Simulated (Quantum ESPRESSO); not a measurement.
# Simulated XPS, UPS and emission spectra of Tl

What would valence photoemission of Tl look like, and what sets its shape?

Calculated with Quantum ESPRESSO 7.5; DFT, PBE, plane waves, ultrasoft GBRV pseudopotentials, scalar-relativistic, in the first sound run; inputs show where later runs differ.

Report form: the programs' logs are mostly left out.

## 1. The starting structure

The structure is hexagonal, space group P6_3/mmc (No. 194). The conventional cell has a = 3.509 Å, b = 3.509 Å, c = 11.266 Å, α = 90.00°, β = 90.00°, γ = 120.00°. Tl has 12 Tl at 3.47 to 3.51 Å nearest. Nearest to Tl lie 12 Tl at 3.47 to 3.51 Å.

## 2. The base run: self-consistent run

First the self-consistent run; potential, DOS and bands follow from it in later steps.

Contents of scf.in:

```
&control
  calculation = 'scf'
  prefix = 'pes'
  outdir = './tmp'
  pseudo_dir = './pp'
  tprnfor = .true.
  tstress = .true.
/
&system
  ibrav = 0
  nat = 4
  ntyp = 1
  ecutwfc = 40.0
  ecutrho = 200.0
  occupations = 'smearing'
  nbnd = 38
  smearing = 'fd'
  degauss = 0.00367
/
&electrons
  conv_thr = 2.4e-08
  mixing_beta = 0.5
  electron_maxstep = 120
/
ATOMIC_SPECIES
Tl 204.3800 tl_pbe_v1.2.uspp.F.UPF
CELL_PARAMETERS angstrom
 3.508637578 0.000000000 0.000000000
 -1.754318789 3.038569275 0.000000000
 0.000000000 0.000000000 11.265604630
ATOMIC_POSITIONS crystal
Tl 0.666666667 0.333333333 0.750000000
Tl 0.000000000 0.000000000 0.500000000
Tl 0.333333333 0.666666667 0.250000000
Tl 0.000000000 0.000000000 0.000000000
K_POINTS automatic
12 12 4 0 0 0
```

Started as:

```
> OMP_NUM_THREADS=1 mpirun -n 4 pw.x -nk 4 -in scf.in > scf.out
```

Elapsed: 33 s, on 4 MPI ranks of Arm Neoverse V2, shared host; 2.2 min of CPU time.

Numbers from this step:

```yaml
free_energy: -7889.2578 eV
fermi_energy: 10.05 eV
pressure: -0.367 GPa
```

The run ends at a pressure of -0.37 GPa.

## 3. The base run: levels for the DOS

The levels for the density of states are solved on the fixed potential, without another SCF cycle.

nscf.in, as its differences from scf.in of step 2:

```diff
@@ -1,3 +1,3 @@
 &control
-  calculation = 'scf'
+  calculation = 'nscf'
   prefix = 'pes'
@@ -5,4 +5,3 @@
   pseudo_dir = './pp'
-  tprnfor = .true.
-  tstress = .true.
+  verbosity = 'high'
 /
@@ -23,2 +22,3 @@
   electron_maxstep = 120
+  diago_full_acc = .true.
 /
@@ -36,2 +36,2 @@
 K_POINTS automatic
-12 12 4 0 0 0
+18 18 6 0 0 0
```

Started as:

```
> OMP_NUM_THREADS=1 mpirun -n 4 pw.x -nk 4 -in nscf.in > nscf.out
```

Wall time 87 s (4 MPI ranks).

This step gave:

```yaml
fermi_energy: 10.02 eV
```

## 4. Projected DOS and spectra

projwfc.x splits the states by atom and shell, which the spectra need, since each shell has its own cross section.

Contents of projwfc.in:

```
&projwfc
  prefix = 'pes'
  outdir = './tmp'
  filpdos = 'pes'
  ngauss = 0
  degauss = 0.00735
  DeltaE = 0.05
  Emin = -17.98
  Emax = 22.02
/
```

Started as:

```
> OMP_NUM_THREADS=1 mpirun -n 4 projwfc.x -nk 4 -in projwfc.in > projwfc.out
```

The job ended after 2 s (4 MPI ranks; 8.5 s of CPU time).

Numbers from this step:

```yaml
zero_of_energy: Fermi level
share_of_occupied_states_in_no_projected_shell: 0.0014 of the occupied states in the window
dos_at_the_fermi_level: 2.399 states/eV/cell
```

The DOS has structure finer than the step of the table below, so its rows give means over 1 eV, whole bins alone (the curve runs from -12.1 to 7.51 eV). Peaks (eV: height): total -11.5: 61.1, -11.2: 59.2; Tl 5d -11.5: 60.7, -11.2: 58.9; Tl 6p 4.6: 3.04, 5.0: 2.56, 6.2: 2.72, 6.5: 2.73; Tl 6s -4.1: 2.58, 1.1: 0.582.

The DOS by E, zero at the Fermi level; means over each step; values in states/eV/cell:

```tsv
E (eV)	total	Tl 5d	Tl 6p	Tl 6s
-11	27.4	27.3	0.0881	0.0340
-10	0.0451	0	0.00673	0.0383
-9	0.551	0.00422	0.205	0.342
-8	0.883	0.0146	0.405	0.463
-7	1.16	0.0240	0.512	0.623
-6	1.57	0.0339	0.557	0.979
-5	2.01	0.0373	0.441	1.53
-4	1.78	0.0175	0.208	1.55
-3	0.00994	0	0.00918	7.4e-4
-2	0.726	0.00367	0.658	0.0612
-1	1.95	0.0150	1.69	0.239
0	2.30	0.0155	1.82	0.447
1	1.87	0.0123	1.42	0.401
2	2.09	0.0135	1.70	0.334
3	2.32	0.0126	1.95	0.271
4	2.63	0.0101	2.27	0.196
5	2.55	0.00742	2.22	0.145
6	2.72	0.00522	2.32	0.107
7	2.48	0.00274	2.15	0.0685
```

Sums over each group's atoms; a table of it gives point samples, which can step over narrow peaks. Table of DOS of the group by E, zero at the Fermi level; values in states/eV:

```tsv
E (eV)	Tl2: Tl 5d	Tl1: Tl 5d	Tl1: Tl 6p	Tl2: Tl 6p	Tl1: Tl 6s	Tl2: Tl 6s
-12	0.680	0.555	0.00163	0.00167	0.00266	0.00315
-11	13.9	15.4	0.0200	0.0207	0.00539	0.00466
-10	0	0	4.4e-5	4.4e-5	6.7e-4	6.8e-4
-9	0.00189	0.00202	0.105	0.104	0.170	0.172
-8	0.00762	0.00785	0.214	0.214	0.240	0.244
-7	0.0113	0.0113	0.241	0.243	0.290	0.292
-6	0.0166	0.0162	0.273	0.270	0.461	0.468
-5	0.0174	0.0193	0.193	0.230	0.771	0.715
-4	0.0130	0.00955	0.187	0.0870	1.22	1.01
-3	0	0	5.3e-5	5.3e-5	0	0
-2	0.00129	0.00199	0.340	0.348	0.0331	0.0211
-1	0.00834	0.00744	0.797	0.901	0.0930	0.127
0	0.00826	0.00824	1.05	0.832	0.239	0.207
1	0.00687	0.00694	0.718	0.814	0.207	0.209
2	0.00622	0.00816	0.862	0.971	0.194	0.193
3	0.00634	0.00684	1.02	0.987	0.143	0.143
4	0.00553	0.00494	1.30	1.14	0.102	0.121
5	0.00429	0.00356	1.13	1.21	0.0698	0.0581
6	0.00263	0.00267	1.15	1.23	0.0630	0.0643
7	0.00125	0.00127	1.04	1.04	0.0331	0.0327
```

This run's widths, added to any smearing of the DOS itself: Gaussian 0.45 eV, Lorentzian 0.05 eV plus 0.03 an eV of depth. Table of intensity by binding energy, zero at the Fermi level; values in % of the maximum within 13 eV:

```tsv
binding energy (eV)	21.2 eV	40.8 eV	100 eV	1486.7 eV	8047.8 eV
-1.0	0.882	0.0503	0.0515	0.0547	0.0655
-0.5	2.88	0.0586	0.0615	0.0703	0.100
0.0	56.4	0.171	0.221	0.375	0.911
0.5	97.9	0.261	0.341	0.594	1.48
1.0	83.1	0.239	0.300	0.500	1.20
1.5	59.6	0.194	0.237	0.380	0.882
2.0	33.2	0.146	0.169	0.245	0.515
2.5	9.17	0.111	0.120	0.146	0.236
3.0	2.81	0.113	0.121	0.142	0.210
3.5	8.67	0.140	0.186	0.292	0.633
4.0	37.1	0.232	0.429	0.888	2.36
4.5	42.7	0.290	0.492	0.964	2.49
5.0	43.4	0.340	0.517	0.937	2.29
5.5	44.6	0.384	0.541	0.917	2.14
6.0	40.3	0.406	0.526	0.820	1.78
6.5	36.4	0.444	0.540	0.778	1.56
7.0	33.1	0.505	0.586	0.789	1.46
7.5	29.5	0.597	0.667	0.842	1.42
8.0	25.3	0.740	0.800	0.951	1.45
8.5	20.4	0.978	1.03	1.16	1.57
9.0	14.5	1.40	1.45	1.55	1.88
9.5	7.18	2.28	2.30	2.36	2.55
10.0	2.08	4.51	4.52	4.54	4.59
10.5	-	14.2	14.3	14.3	14.3
11.0	-	67.2	67.2	67.2	67.2
11.5	-	93.8	93.8	93.9	93.9
12.0	-	27.8	27.8	27.8	27.8
```

Maxima picked by a test of local sharpness, so broad peaks and shoulders can be missing; peaks within 0.45 eV of a curve's cut are left out. Valence peaks, by row:

```tsv
photon energy (eV)	binding energy (eV)	height (% of the maximum within 13 eV)	main shell	its share (%)
21.2	5.365	44.98	Tl 6p	53.52
21.2	4.315	43.46	Tl 6s	65.06
21.2	0.3652	100	Tl 6p	93.98
40.8	11.37	100	Tl 5d	99.99
100	11.37	100	Tl 5d	99.98
1487	11.37	100	Tl 5d	99.94
8048	11.37	100	Tl 5d	99.84
```

Recipe: projected DOS times atomic cross section and asymmetry factor (unpolarised light, 60° from the beam), occupied states only, Fermi edge at 20 K, a Lorentzian width of 0.05 eV growing by 0.03 eV per eV of binding energy, and a resolution of 0.45 eV. Curves are cut 10 eV under the photon energy, above any shell that the free atom's threshold puts out of reach, or at the lower edge of the window: 10.2 eV at 21.2 eV, 12.1 eV at 40.8 eV, 12.1 eV at 100 eV, 12.1 eV at 1486.7 eV and 12.1 eV at 8047.8 eV. Matrix elements of the solid and inelastic losses aren't modelled, nor non-dipole terms, which matter above 3 keV.

Share of each shell in the spectrum's area (%), by photon energy:

```tsv
shell	21.2 eV	40.8 eV	100 eV	1486.7 eV	8047.8 eV
Tl 5d	0.0	99.5	98.8	96.9	91.2
Tl 6s	25.4	0.1	0.7	2.2	6.4
Tl 6p	74.6	0.4	0.5	0.9	2.4
```

Cross sections used, in Mb an electron:

```tsv
shell	21.2 eV	40.8 eV	100 eV	1486.7 eV	8047.8 eV
Tl 5d	-	4.7	0.28	0.0032	5.6e-5
Tl 6s	0.21	0.022	0.013	4.1e-4	2.2e-5
Tl 6p	0.60	0.11	0.0094	1.9e-4	8.7e-6
```

At the Fermi level the DOS is 2.40 states/eV a cell, and on the broadened curves Tl 6p holds 80 % of the total there.

## 5. The base run: bands

The bands are solved at chosen points on the fixed potential.

bands.in, as its differences from nscf.in of step 3:

```diff
@@ -1,3 +1,3 @@
 &control
-  calculation = 'nscf'
+  calculation = 'bands'
   prefix = 'pes'
@@ -35,3 +35,12 @@
 Tl 0.000000000 0.000000000 0.000000000
-K_POINTS automatic
-18 18 6 0 0 0
+K_POINTS crystal
+93
+ 0.00000000 0.00000000 0.00000000 1
+ 0.05000000 0.00000000 0.00000000 1
+ 0.10000000 0.00000000 0.00000000 1
+ 0.15000000 0.00000000 0.00000000 1
+ 0.20000000 0.00000000 0.00000000 1
+ 0.25000000 0.00000000 0.00000000 1
+ ! [... 85 more points ...]
+ 0.33333300 0.33333300 0.05000000 1
+ 0.33333300 0.33333300 0.00000000 1
```

Started as:

```
> OMP_NUM_THREADS=1 mpirun -n 4 pw.x -nk 4 -in bands.in > bands.out
```

Wall time 59 s (4 MPI ranks); 3.9 min of CPU time.

Electronic bands along the path, in eV, zero at the Fermi level; # counts the bands kept:

```tsv
point	#24	#25	#26	#27	#28	#29	#30	#31
Γ	-5.18	-2.66	3.13	3.14	7.69	7.69	8.62	8.62
halfway	-4.44	-1.30	1.63	2.35	2.49	4.46	4.51	5.19
M	-4.08	-2.51	-2.20	-0.27	0.19	1.86	2.81	3.82
halfway	-4.00	-2.02	-1.71	-0.09	0.46	1.91	2.04	2.25
K	-4.17	-0.80	-0.56	-0.56	-0.39	-0.39	1.66	2.30
halfway	-4.21	-0.88	1.66	1.77	1.98	3.12	3.59	4.44
Γ	-5.18	-2.66	3.13	3.14	7.69	7.69	8.62	8.62
halfway	-5.74	-1.94	1.24	5.16	7.76	7.76	8.26	8.26
A	-6.70	-0.49	-0.49	7.25	7.25	7.96	7.96	7.96
halfway	-5.68	0.31	0.31	2.27	2.27	4.10	4.10	5.58
L	-4.54	-1.69	-1.69	-1.01	-1.01	3.45	3.45	4.24
halfway	-4.35	-1.34	-1.34	-0.60	-0.60	1.77	1.77	3.67
H	-4.39	-1.05	-1.05	0.09	0.09	0.89	0.89	1.06
halfway	-5.35	0.43	0.43	2.38	2.38	2.61	2.61	4.81
A	-6.70	-0.49	-0.49	7.25	7.25	7.96	7.96	7.96
jump to L	-4.54	-1.69	-1.69	-1.01	-1.01	3.45	3.45	4.24
halfway	-4.25	-2.26	-1.89	-0.74	-0.26	2.46	3.29	3.92
M	-4.08	-2.51	-2.20	-0.27	0.19	1.86	2.81	3.82
jump to H	-4.39	-1.05	-1.05	0.09	0.09	0.89	0.89	1.06
halfway	-4.25	-0.90	-0.90	-0.56	0.17	0.17	0.98	1.82
K	-4.17	-0.80	-0.56	-0.56	-0.39	-0.39	1.66	2.30
```

Of the bands kept, 5 cross the Fermi level on this path.

## 6. With spin–orbit coupling: self-consistent run

This step: DFT, PBE, plane waves, norm-conserving PseudoDojo pseudopotentials, with spin-orbit coupling (Quantum ESPRESSO 7.5).

Spin–orbit coupling splits and shifts levels of heavy atoms, so the bands are solved again with spinors.

Edit scf.in of step 2 so:

```diff
@@ -12,8 +12,10 @@
   ntyp = 1
-  ecutwfc = 40.0
-  ecutrho = 200.0
+  ecutwfc = 62.0
+  ecutrho = 248.0
   occupations = 'smearing'
-  nbnd = 38
+  nbnd = 76
   smearing = 'fd'
   degauss = 0.00367
+  noncolin = .true.
+  lspinorb = .true.
 /
@@ -25,3 +27,3 @@
 ATOMIC_SPECIES
-Tl 204.3800 tl_pbe_v1.2.uspp.F.UPF
+Tl 204.3800 Tl.upf
 CELL_PARAMETERS angstrom
```

Started as:

```
> OMP_NUM_THREADS=1 mpirun -n 4 pw.x -nk 4 -in scf.in > scf.out
```

Wall time 3.5 min (4 MPI ranks); 14 min of CPU time.

This step gave:

| Item | Value |
| --- | --- |
| free energy | -6602.9544 eV |
| Fermi energy | 9.920 eV |
| pressure | 0.638 GPa |

The run ends at a pressure of 0.64 GPa.

## 7. With spin–orbit coupling: levels for the DOS

Edit nscf.in of step 3 so:

```diff
@@ -11,8 +11,10 @@
   ntyp = 1
-  ecutwfc = 40.0
-  ecutrho = 200.0
+  ecutwfc = 62.0
+  ecutrho = 248.0
   occupations = 'smearing'
-  nbnd = 38
+  nbnd = 76
   smearing = 'fd'
   degauss = 0.00367
+  noncolin = .true.
+  lspinorb = .true.
 /
@@ -25,3 +27,3 @@
 ATOMIC_SPECIES
-Tl 204.3800 tl_pbe_v1.2.uspp.F.UPF
+Tl 204.3800 Tl.upf
 CELL_PARAMETERS angstrom
```

Started as:

```
> OMP_NUM_THREADS=1 mpirun -n 4 pw.x -nk 4 -in nscf.in > nscf.out
```

Run time: 7.3 min. Hardware: 4 MPI ranks; 29 min of CPU time.

This step gave:

- Fermi energy: 9.899 eV

## 8. Projected DOS and spectra

Contents of projwfc.in:

```
&projwfc
  prefix = 'pes'
  outdir = './tmp'
  filpdos = 'pes'
  ngauss = 0
  degauss = 0.00588
  DeltaE = 0.05
  Emin = -18.1
  Emax = 21.9
/
```

Started as:

```
> OMP_NUM_THREADS=1 mpirun -n 4 projwfc.x -nk 4 -in projwfc.in > projwfc.out
```

Elapsed: 7.7 s, on 4 MPI ranks.

Numbers from this step:

```yaml
share_of_occupied_states_in_no_projected_shell: 0.0011 of the occupied states in the window
dos_at_the_fermi_level: 2.328 states/eV/cell
```

The two runs compared:

```tsv
quantity	this run	base run	difference
DOS at the Fermi level (states/eV/cell)	2.3275	2.3993	-0.0718
```

## 9. With spin–orbit coupling: bands

Edit bands.in of step 5 so:

```diff
@@ -11,8 +11,10 @@
   ntyp = 1
-  ecutwfc = 40.0
-  ecutrho = 200.0
+  ecutwfc = 62.0
+  ecutrho = 248.0
   occupations = 'smearing'
-  nbnd = 38
+  nbnd = 76
   smearing = 'fd'
   degauss = 0.00367
+  noncolin = .true.
+  lspinorb = .true.
 /
@@ -25,3 +27,3 @@
 ATOMIC_SPECIES
-Tl 204.3800 tl_pbe_v1.2.uspp.F.UPF
+Tl 204.3800 Tl.upf
 CELL_PARAMETERS angstrom
```

Started as:

```
> OMP_NUM_THREADS=1 mpirun -n 4 pw.x -nk 4 -in bands.in > bands.out
```

Run time: 4.9 min. Hardware: 4 MPI ranks; 20 min of CPU time.

Electronic bands along the path, in eV, zero at the Fermi level; # counts the bands kept:

```tsv
point	#33	#34	#35	#36	#37	#38	#39	#40
Γ	-2.57	-2.57	3.10	3.10	3.11	3.11	6.92	6.92
halfway	-1.25	-1.25	1.68	1.68	2.26	2.26	2.56	2.56
M	-2.42	-2.42	-2.12	-2.12	-0.21	-0.21	0.13	0.13
halfway	-1.94	-1.94	-1.65	-1.65	-0.08	-0.08	0.36	0.36
K	-0.82	-0.82	-0.67	-0.67	-0.58	-0.58	-0.43	-0.43
halfway	-0.85	-0.85	1.65	1.65	1.84	1.84	1.93	1.93
Γ	-2.57	-2.57	3.10	3.10	3.11	3.11	6.92	6.92
halfway	-1.84	-1.84	1.28	1.28	4.97	4.97	6.98	6.98
A	-0.40	-0.40	-0.40	-0.40	6.66	6.66	6.66	6.66
halfway	0.33	0.33	0.33	0.33	2.38	2.38	2.38	2.38
L	-1.59	-1.59	-1.59	-1.59	-0.97	-0.97	-0.97	-0.97
halfway	-1.26	-1.26	-1.25	-1.25	-0.65	-0.65	-0.53	-0.53
H	-1.09	-1.09	-0.95	-0.95	-0.13	-0.13	0.20	0.20
halfway	0.40	0.40	0.45	0.45	2.36	2.36	2.48	2.48
A	-0.40	-0.40	-0.40	-0.40	6.66	6.66	6.66	6.66
jump to L	-1.59	-1.59	-1.59	-1.59	-0.97	-0.97	-0.97	-0.97
halfway	-2.17	-2.17	-1.81	-1.81	-0.68	-0.68	-0.25	-0.25
M	-2.42	-2.42	-2.12	-2.12	-0.21	-0.21	0.13	0.13
jump to H	-1.09	-1.09	-0.95	-0.95	-0.13	-0.13	0.20	0.20
halfway	-0.96	-0.96	-0.84	-0.84	-0.54	-0.54	0.05	0.05
K	-0.82	-0.82	-0.67	-0.67	-0.58	-0.58	-0.43	-0.43
```

Of the bands kept, 8 cross the Fermi level on this path (spinor bands, one electron each).

## 10. With PBEsol: self-consistent run

This step: DFT, PBEsol, plane waves, ultrasoft GBRV pseudopotentials, scalar-relativistic (Quantum ESPRESSO 7.5).

The run is repeated with PBEsol on the same cell, to see how much the levels hang on the functional.

Edit scf.in of step 6 so:

```diff
@@ -12,10 +12,8 @@
   ntyp = 1
-  ecutwfc = 62.0
-  ecutrho = 248.0
+  ecutwfc = 40.0
+  ecutrho = 200.0
   occupations = 'smearing'
-  nbnd = 76
+  nbnd = 38
   smearing = 'fd'
   degauss = 0.00367
-  noncolin = .true.
-  lspinorb = .true.
 /
@@ -27,3 +25,3 @@
 ATOMIC_SPECIES
-Tl 204.3800 Tl.upf
+Tl 204.3800 tl_pbesol_v1.2.uspp.F.UPF
 CELL_PARAMETERS angstrom
```

Started as:

```
> OMP_NUM_THREADS=1 mpirun -n 4 pw.x -nk 4 -in scf.in > scf.out
```

Wall time 34 s (4 MPI ranks).

Numbers from this step:

| Property | Result |
| --- | --- |
| free energy | -7875.4341 eV |
| Fermi energy | 9.836 eV |
| pressure | -3.229 GPa |

The run ends at a pressure of -3.23 GPa.

## 11. With PBEsol: levels for the DOS

Edit nscf.in of step 7 so:

```diff
@@ -11,10 +11,8 @@
   ntyp = 1
-  ecutwfc = 62.0
-  ecutrho = 248.0
+  ecutwfc = 40.0
+  ecutrho = 200.0
   occupations = 'smearing'
-  nbnd = 76
+  nbnd = 38
   smearing = 'fd'
   degauss = 0.00367
-  noncolin = .true.
-  lspinorb = .true.
 /
@@ -27,3 +25,3 @@
 ATOMIC_SPECIES
-Tl 204.3800 Tl.upf
+Tl 204.3800 tl_pbesol_v1.2.uspp.F.UPF
 CELL_PARAMETERS angstrom
```

Started as:

```
> OMP_NUM_THREADS=1 mpirun -n 4 pw.x -nk 4 -in nscf.in > nscf.out
```

Run time: 88 s. Hardware: 4 MPI ranks.

Numbers from this step:

* Fermi energy: 9.810 eV

## 12. Projected DOS and spectra

Contents of projwfc.in:

```
&projwfc
  prefix = 'pes'
  outdir = './tmp'
  filpdos = 'pes'
  ngauss = 0
  degauss = 0.00735
  DeltaE = 0.05
  Emin = -18.19
  Emax = 21.81
/
```

Started as:

```
> OMP_NUM_THREADS=1 mpirun -n 4 projwfc.x -nk 4 -in projwfc.in > projwfc.out
```

Run time: 2 s. Hardware: 4 MPI ranks.

This step gave:

| Quantity | Value |
| --- | --- |
| DOS at the Fermi level | 2.388 states/eV/cell |

The DOS has structure finer than the step of the table below, so its rows give means over 1 eV, whole bins alone (the curve runs from -12.0 to 7.49 eV). Peaks (eV: height): total -11.4: 60.5, -11.1: 58.4; Tl 5d -11.4: 60.1, -11.1: 58.1; Tl 6p 4.6: 3.16, 5.0: 2.59, 6.2: 2.71, 6.5: 2.67; Tl 6s -4.1: 2.48, 1.1: 0.556.

Table of DOS by E, zero at the Fermi level; means over each step; values in states/eV/cell:

```tsv
E (eV)	total	Tl 5d	Tl 6p	Tl 6s
-11	32.4	32.3	0.113	0.0538
-10	0.0441	0	0.00635	0.0377
-9	0.549	0.00450	0.200	0.344
-8	0.878	0.0153	0.397	0.466
-7	1.16	0.0251	0.506	0.627
-6	1.55	0.0349	0.549	0.970
-5	2.00	0.0388	0.440	1.52
-4	1.82	0.0186	0.213	1.58
-3	0.0107	0	0.00988	7.9e-4
-2	0.730	0.00385	0.662	0.0617
-1	1.95	0.0155	1.69	0.238
0	2.30	0.0160	1.82	0.443
1	1.87	0.0127	1.42	0.397
2	2.09	0.0139	1.70	0.331
3	2.32	0.0130	1.95	0.267
4	2.63	0.0105	2.27	0.194
5	2.55	0.00772	2.22	0.144
6	2.72	0.00543	2.32	0.107
```

This run's widths, added to any smearing of the DOS itself: Gaussian 0.35 eV, Lorentzian 0.2 eV plus 0.03 an eV of depth. Table of intensity by binding energy, zero at the Fermi level; values in % of the maximum within 13 eV:

```tsv
binding energy (eV)	21.2 eV	100 eV	1486.7 eV	5950 eV	8047.8 eV
-1.0	2.79	0.0856	0.0917	0.109	0.119
-0.5	7.13	0.107	0.121	0.162	0.185
0.0	57.2	0.289	0.394	0.703	0.872
0.5	98.7	0.438	0.608	1.12	1.40
1.0	86.0	0.400	0.538	0.965	1.19
1.5	62.9	0.328	0.429	0.741	0.909
2.0	36.6	0.250	0.308	0.489	0.586
2.5	12.8	0.194	0.222	0.301	0.345
3.0	6.32	0.201	0.232	0.305	0.348
3.5	14.1	0.290	0.398	0.640	0.788
4.0	45.5	0.564	0.933	1.76	2.26
4.5	50.8	0.642	1.02	1.87	2.38
5.0	51.2	0.686	1.02	1.80	2.27
5.5	51.3	0.725	1.03	1.72	2.15
6.0	46.0	0.731	0.969	1.53	1.86
6.5	41.3	0.773	0.966	1.43	1.70
7.0	37.3	0.860	1.02	1.42	1.66
7.5	33.1	1.00	1.14	1.49	1.69
8.0	28.4	1.23	1.35	1.65	1.82
8.5	23.1	1.62	1.72	1.97	2.12
9.0	16.7	2.33	2.41	2.60	2.72
9.5	8.88	3.78	3.83	3.95	4.02
10.0	3.21	7.57	7.59	7.63	7.65
10.5	-	22.9	22.9	22.9	23.0
11.0	-	81.6	81.6	81.5	81.5
11.5	-	86.3	86.3	86.3	86.3
12.0	-	-	-	-	-
```

Spectra as before, but with a recipe of its own (widths, and in some runs the light), which changes peak heights and what is resolved: Gaussian 0.35 eV, Lorentzian 0.2 eV plus 0.03 times the binding energy, unpolarised light, analyser at 45°, Fermi edge at 300 K; some photon energies differ too.

The two runs compared:

```tsv
quantity	this run	base run	difference
DOS at the Fermi level (states/eV/cell)	2.3879	2.3993	-0.0114
```

## 13. With PBEsol: bands

Edit bands.in of step 9 so:

```diff
@@ -11,10 +11,8 @@
   ntyp = 1
-  ecutwfc = 62.0
-  ecutrho = 248.0
+  ecutwfc = 40.0
+  ecutrho = 200.0
   occupations = 'smearing'
-  nbnd = 76
+  nbnd = 38
   smearing = 'fd'
   degauss = 0.00367
-  noncolin = .true.
-  lspinorb = .true.
 /
@@ -27,3 +25,3 @@
 ATOMIC_SPECIES
-Tl 204.3800 Tl.upf
+Tl 204.3800 tl_pbesol_v1.2.uspp.F.UPF
 CELL_PARAMETERS angstrom
```

Started as:

```
> OMP_NUM_THREADS=1 mpirun -n 4 pw.x -nk 4 -in bands.in > bands.out
```

Elapsed: 58 s, on 4 MPI ranks.

Electronic bands along the path, in eV, zero at the Fermi level; # counts the bands kept:

```tsv
point	#24	#25	#26	#27	#28	#29	#30	#31
Γ	-5.16	-2.67	3.13	3.14	7.71	7.71	8.63	8.63
halfway	-4.43	-1.31	1.64	2.35	2.50	4.47	4.52	5.20
M	-4.06	-2.52	-2.20	-0.27	0.19	1.85	2.81	3.82
halfway	-3.99	-2.03	-1.72	-0.09	0.46	1.91	2.04	2.25
K	-4.16	-0.80	-0.56	-0.56	-0.39	-0.39	1.66	2.30
halfway	-4.20	-0.89	1.66	1.77	1.98	3.12	3.60	4.44
Γ	-5.16	-2.67	3.13	3.14	7.71	7.71	8.63	8.63
halfway	-5.72	-1.94	1.24	5.16	7.77	7.77	8.27	8.27
A	-6.69	-0.49	-0.49	7.25	7.25	7.97	7.97	7.97
halfway	-5.67	0.31	0.31	2.27	2.27	4.10	4.10	5.59
L	-4.53	-1.69	-1.69	-1.02	-1.02	3.45	3.45	4.24
halfway	-4.34	-1.34	-1.34	-0.60	-0.60	1.77	1.77	3.67
H	-4.38	-1.05	-1.05	0.09	0.09	0.89	0.89	1.06
halfway	-5.34	0.44	0.44	2.38	2.38	2.61	2.61	4.81
A	-6.69	-0.49	-0.49	7.25	7.25	7.97	7.97	7.97
jump to L	-4.53	-1.69	-1.69	-1.02	-1.02	3.45	3.45	4.24
halfway	-4.24	-2.27	-1.90	-0.74	-0.26	2.46	3.29	3.92
M	-4.06	-2.52	-2.20	-0.27	0.19	1.85	2.81	3.82
jump to H	-4.38	-1.05	-1.05	0.09	0.09	0.89	0.89	1.06
halfway	-4.24	-0.91	-0.91	-0.56	0.17	0.17	0.99	1.82
K	-4.16	-0.80	-0.56	-0.56	-0.39	-0.39	1.66	2.30
```

Of the bands kept, 5 cross the Fermi level on this path.

## 14. A coarser DOS mesh: self-consistent run

This step: DFT, PBE, plane waves, ultrasoft GBRV pseudopotentials, scalar-relativistic (Quantum ESPRESSO 7.5).

A coarser mesh is cheaper; this run shows what it does to the DOS.

Edit scf.in of step 10 so:

```diff
@@ -25,3 +25,3 @@
 ATOMIC_SPECIES
-Tl 204.3800 tl_pbesol_v1.2.uspp.F.UPF
+Tl 204.3800 tl_pbe_v1.2.uspp.F.UPF
 CELL_PARAMETERS angstrom
```

Started as:

```
> OMP_NUM_THREADS=1 mpirun -n 4 pw.x -nk 4 -in scf.in > scf.out
```

Wall time 33 s (4 MPI ranks); 2.2 min of CPU time.

Numbers from this step:

| Item | Value |
| --- | --- |
| free energy | -7889.2578 eV |
| Fermi energy | 10.05 eV |
| pressure | -0.367 GPa |

The run ends at a pressure of -0.37 GPa.

[end of part 1 of 2]

[Logs are printed without paths, hosts, clocks, repeated set-up lines and the standing remarks that a program may print on its own settings, such as how far it seeks lower states.]

[Hosts, paths, dates, database ids (printed as entryN), source tags and the programs' standing remarks are cut or masked in the printed files.]

[Maps of the electrostatic potential energy from the unnamed code leave out the sawtooth potential of an applied field or a dipole correction, so their vacuum need not be flat; work functions include it.]

[Peak lists hold at most the 14 tallest peaks of each spectrum; further lines can be left out.]
